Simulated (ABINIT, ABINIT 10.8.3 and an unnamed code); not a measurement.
# Ga2O3 (R-3c): one GW calculation in two programs

Aim: repeat a many-body step on Ga2O3 (R-3c) in a second program.

Method: PBE and many-body steps on it, plane waves, in ABINIT 10.8.3 and the unnamed code.

Most raw output is cut from this account.

### Step 1. The starting structure

Symmetry: R-3c, No. 167, trigonal system. The conventional cell has a = 4.997 Å, b = 4.997 Å, c = 13.451 Å, α = 90.00°, β = 90.00°, γ = 120.00°. Ga has 6 O at 1.93 to 2.08 Å nearest. Nearest to O lie 4 Ga at 1.93 to 2.08 Å. Farther neighbours and most contacts between anions are not listed.

The cell and positions are those that the Materials Project relaxed with its own functionals (PBE, PBE+U or r2SCAN), kept fixed. This is not the form that Ga2O3 usually takes at ambient conditions.

### Step 2. Empty states on the mesh, 4×4×4 mesh, 555 bands

This step: ABINIT 10.8.3; DFT, PBE, plane waves, norm-conserving pseudopotentials.

The sums over transitions need many empty states on a uniform mesh; this step solves for them.

run.abi

```
acell 3*1.0 Angstrom
rprim 
  2.498699193881 1.442624652211 4.483549768500
  -2.498699193881 1.442624652211 4.483549768500
  0.000000000000 -2.885249304422 4.483549768500
ntypat 2
znucl 31 8
natom 10
typat 1 1 1 1 2 2 2 2 2 2
xred 
  0.855585580000 0.855585580000 0.855585580000
  0.644414420000 0.644414420000 0.644414420000
  0.144414420000 0.144414420000 0.144414420000
  0.355585580000 0.355585580000 0.355585580000
  0.750000000000 0.446832820000 0.053167180000
  0.446832820000 0.053167180000 0.750000000000
  0.053167180000 0.750000000000 0.446832820000
  0.250000000000 0.553167180000 0.946832820000
  0.946832820000 0.250000000000 0.553167180000
  0.553167180000 0.946832820000 0.250000000000
pp_dirpath "pseudos"
pseudos "Ga.upf, O.upf"
ecut 45
ngkpt 4 4 4
nshiftk 1
shiftk 0 0 0
kptopt 1
chksymbreak 0
iscf -2
irdden 1
istwfk *1
nband 555
nbdbuf 50
tolwfr 1e-09
nstep 60
prtvol 0
indata_prefix "in"
outdata_prefix "out"
tmpdata_prefix "tmp"
```

On the command line:

```console
OMP_NUM_THREADS=1 mpirun -n 16 abinit run.abi > log
```

On 16 MPI ranks of Arm Neoverse V1, shared host.

Numbers from this step:

* gap: 2.857 eV
* k of the valence top: 0.25, 0, 0
* k of the conduction bottom: 0, 0, 0
* least direct gap: 3.066 eV
* k points computed: 13
* lowest point of the top converged band, above the valence top: 149.6019 eV

On this mesh the gap is 2.857 eV.

The density comes from a self-consistent run that is not shown.

### Step 3. Screening, 4×4×4 mesh, 241 bands, screening to 141.5 eV

The RPA dielectric matrix is built and inverted for each q.

This step: RPA screening on PBE, plane waves, norm-conserving pseudopotentials.

Edit run.abi of step 2 so:

```diff
@@ -28,10 +28,11 @@
 chksymbreak 0
-iscf -2
-irdden 1
 istwfk *1
-nband 555
-nbdbuf 50
-tolwfr 1e-09
-nstep 60
-prtvol 0
+occopt 1
+irdwfk 1
+optdriver 3
+nband 241
+ecuteps 5.2
+inclvkb 2
+awtr 1
+symchi 1
 indata_prefix "in"
```

This step gave:

| Item | Value |
| --- | --- |
| ε∞ with local fields, on this mesh, along the program's q direction | 4.166 |
| the same without local fields | 4.368 |
| plasma frequency | 41.31 eV |
| plane waves in the screening matrix | 363 |

Local fields lower ε∞ by 5 %.

### Step 4. ABINIT, norm-conserving, Godby-Needs plasmon pole

The self-energy is evaluated for the states that the input lists, and the levels follow from it, in one-shot runs by the linearised quasiparticle equation.

This step: G0W0 on PBE, plane waves, norm-conserving pseudopotentials.

Edit run.abi of step 3 so:

```diff
@@ -31,8 +31,17 @@
 irdwfk 1
-optdriver 3
+optdriver 4
 nband 241
+gwcalctyp 0
+ecutsigx 45
+symsigma 1
+nkptgw 2
+kptgw 
+  0.2500000000 0.0000000000 0.0000000000
+  0.0000000000 0.0000000000 0.0000000000
+bdgw 
+  59 62
+  59 62
 ecuteps 5.2
-inclvkb 2
-awtr 1
-symchi 1
+irdscr 1
+ppmodel 1
 indata_prefix "in"
```

This step gave:

* G0W0 gap on the points computed: 4.254 eV
* starting gap on the mesh: 2.857 eV
* k of the valence top: 0.25, 0, 0
* k of the conduction bottom: 0, 0, 0
* Z at the valence top: 0.802
* Z at the conduction bottom: 0.846
* least direct G0W0 gap on the computed points: 4.471 eV

The gap on the mesh goes from 2.86 eV to 4.25 eV, a correction of +1.40 eV.

### Step 5. The unnamed code, norm-conserving, Godby-Needs plasmon pole

This step: unnamed code; G0W0 on PBE, plane waves, norm-conserving pseudopotentials.

G0W0 replaces the xc potential by the self-energy, built once from these orbitals. Only a window of levels is corrected, while the sums run over the empty bands that the input names.

input.yaml

```yaml
crystal:
  lattice:
    - [2.4986991939, 1.4426246522, 4.4835497685]
    - [-2.4986991939, 1.4426246522, 4.4835497685]
    - [0.0, -2.8852493044, 4.4835497685]
  atoms:
    - { symbol: Ga, position: [0.85558558, 0.85558558, 0.85558558] }
    - { symbol: Ga, position: [0.64441442, 0.64441442, 0.64441442] }
    - { symbol: Ga, position: [0.14441442, 0.14441442, 0.14441442] }
    - { symbol: Ga, position: [0.35558558, 0.35558558, 0.35558558] }
    - { symbol: O, position: [0.75, 0.44683282, 0.05316718] }
    - { symbol: O, position: [0.44683282, 0.05316718, 0.75] }
    - { symbol: O, position: [0.05316718, 0.75, 0.44683282] }
    - { symbol: O, position: [0.25, 0.55316718, 0.94683282] }
    - { symbol: O, position: [0.94683282, 0.25, 0.55316718] }
    - { symbol: O, position: [0.55316718, 0.94683282, 0.25] }
kpoints:
  mp_grid: { grid: [4, 4, 4] }
hamiltonian:
  xc: pbe
  pseudopotentials: { kind: nc, accuracy: stringent }
scf:
  occupations: { method: fixed }
gw:
  n_empty_bands: 181
  ecut_chi: 141.5
  qp_bands: [v2, c2]
  qp_kpoints: [[0.25, 0.0, 0.0], [0.0, 0.0, 0.0]]
  screening: { model: godby_needs }
  pair_densities: pseudo
  plasmon_pole_fit_frequency: 41.3074
basis:
  ecutwfc: 1224.51
```

On the command line:

```console
dft run input.yaml --threads 16 --pin off --max-ram 29491MiB --backend cpu --events-out ev --progress --plain --runs-dir out
```

Elapsed: 1.9 min, on 16 threads; peak memory 4.1 GiB.

This step gave:

- G0W0 gap on the points computed: 4.264 eV
- starting gap on the mesh: 2.857 eV
- Z at the valence top: 0.8007
- Z at the conduction bottom: 0.8448
- k of the valence top: 0, 0, 0.25
- k of the conduction bottom: 0, 0, 0
- gap by the linearised equation: 4.267 eV

Against G0W0 in ABINIT (4×4×4 mesh, 241 bands, screening to 141.5 eV, Godby-Needs plasmon pole), the gap moves by +0.010 eV.

### Step 6. The unnamed code, PAW, contour deformation

This step: G0W0 on PBE, plane waves, PAW.

Edit input.yaml of step 5 so:

```diff
@@ -20,3 +20,2 @@
   xc: pbe
-  pseudopotentials: { kind: nc, accuracy: stringent }
 scf:
@@ -28,6 +27,2 @@
   qp_kpoints: [[0.25, 0.0, 0.0], [0.0, 0.0, 0.0]]
-  screening: { model: godby_needs }
-  pair_densities: pseudo
-  plasmon_pole_fit_frequency: 41.3074
-basis:
-  ecutwfc: 1224.51
+  screening: { model: contour_deformation }
```

Wall time 75 s (16 threads); peak memory 1.6 GiB; 13 min of CPU time.

This step gave:

```yaml
g0w0_gap_on_the_points_computed: 4.557 eV
starting_gap_on_the_mesh: 2.828 eV
z_at_the_valence_top: 0.7691
z_at_the_conduction_bottom: 0.8297
k_of_the_valence_top: 0, 0, 0.25
k_of_the_conduction_bottom: 0, 0, 0
gap_by_the_linearised_equation: 4.569 eV
```

Against G0W0 in ABINIT (4×4×4 mesh, 241 bands, screening to 141.5 eV, Godby-Needs plasmon pole), the gap moves by +0.303 eV.

### Step 7. The runs together

Times are wall times on the hardware named with each run, good to a factor of about two.

```
                                              run   mesh  bands  screening cutoff (eV)  DFT gap (eV)  gap on the mesh (eV)  direct (eV)  ε∞ used     time
ABINIT, norm-conserving, Godby-Needs plasmon pole  4×4×4    241                  141.5         2.857                 4.254        4.471     4.17        -
unnamed code, norm-conserving, Godby-Needs plasmon pole  4×4×4    241                  141.5         2.857                 4.264            -     4.21  1.9 min
                unnamed, PAW, contour deformation  4×4×4    225                  141.5         2.828                 4.557            -     4.24     75 s
```

### Step 8. What came out

```yaml
abinit_norm_conserving_godby_needs_plasmon_pole: 4.254 eV
dft_norm_conserving_godby_needs_plasmon_pole: 4.264 eV
dft_paw_contour_deformation: 4.557 eV
known_limits: not at the basis limit; no spin-orbit coupling
```

unnamed code, norm-conserving, Godby-Needs plasmon pole lies +0.010 eV from ABINIT, norm-conserving, Godby-Needs plasmon pole; the starts differ by +0.000 eV and the shifts by +0.010 eV. The unnamed code, PAW, contour deformation lies +0.303 eV from ABINIT, norm-conserving, Godby-Needs plasmon pole; the starts differ by −0.028 eV and the shifts by +0.332 eV. The unnamed code solves the quasiparticle equation for its root while ABINIT linearises it; linearised, the unnamed code gives 4.569 eV, +0.315 eV from ABINIT. Rows with PAW differ in potentials and in the treatment of core-valence exchange; only pairs with norm-conserving files and the same frequency model test the programs themselves. The unnamed code builds its density on the GW mesh itself and its time holds the whole chain; ABINIT read a density from a denser mesh. Bands and cutoff are finite, so the gap is not at the basis limit. The miss can reach some tenths of an eV and take either sign; the mesh is an error of its own. In the G0W0 runs levels were corrected at 2 k points alone, so a gap called «on the mesh» is the least over those, and an edge elsewhere would be missed. The many-body steps are scalar-relativistic: spin-orbit coupling is not in them.

[Paths, hosts, dates, memory and timing lines, banners, echoed tables and standing remarks are left out of the program output.]

[Logs are printed without paths, hosts, clocks, repeated set-up lines and the standing remarks that a program may print on its own settings, such as how far it seeks lower states.]

[Runs of the session that timed out or met a known fault of the program may be left out.]

[Hosts, paths, dates, database ids (printed as entryN), source tags and the programs' standing remarks are cut or masked in the printed files.]

[G0W0 gaps are taken among the corrected bands and points alone; a level outside them can change the order at an edge.]

[Where the unnamed code stands beside ABINIT at settings called matched, ABINIT's density can come from a denser mesh and the files from another edition; pairs whose starting gaps differed by over 0.03 eV were left out, so agreement reads better than it is.]
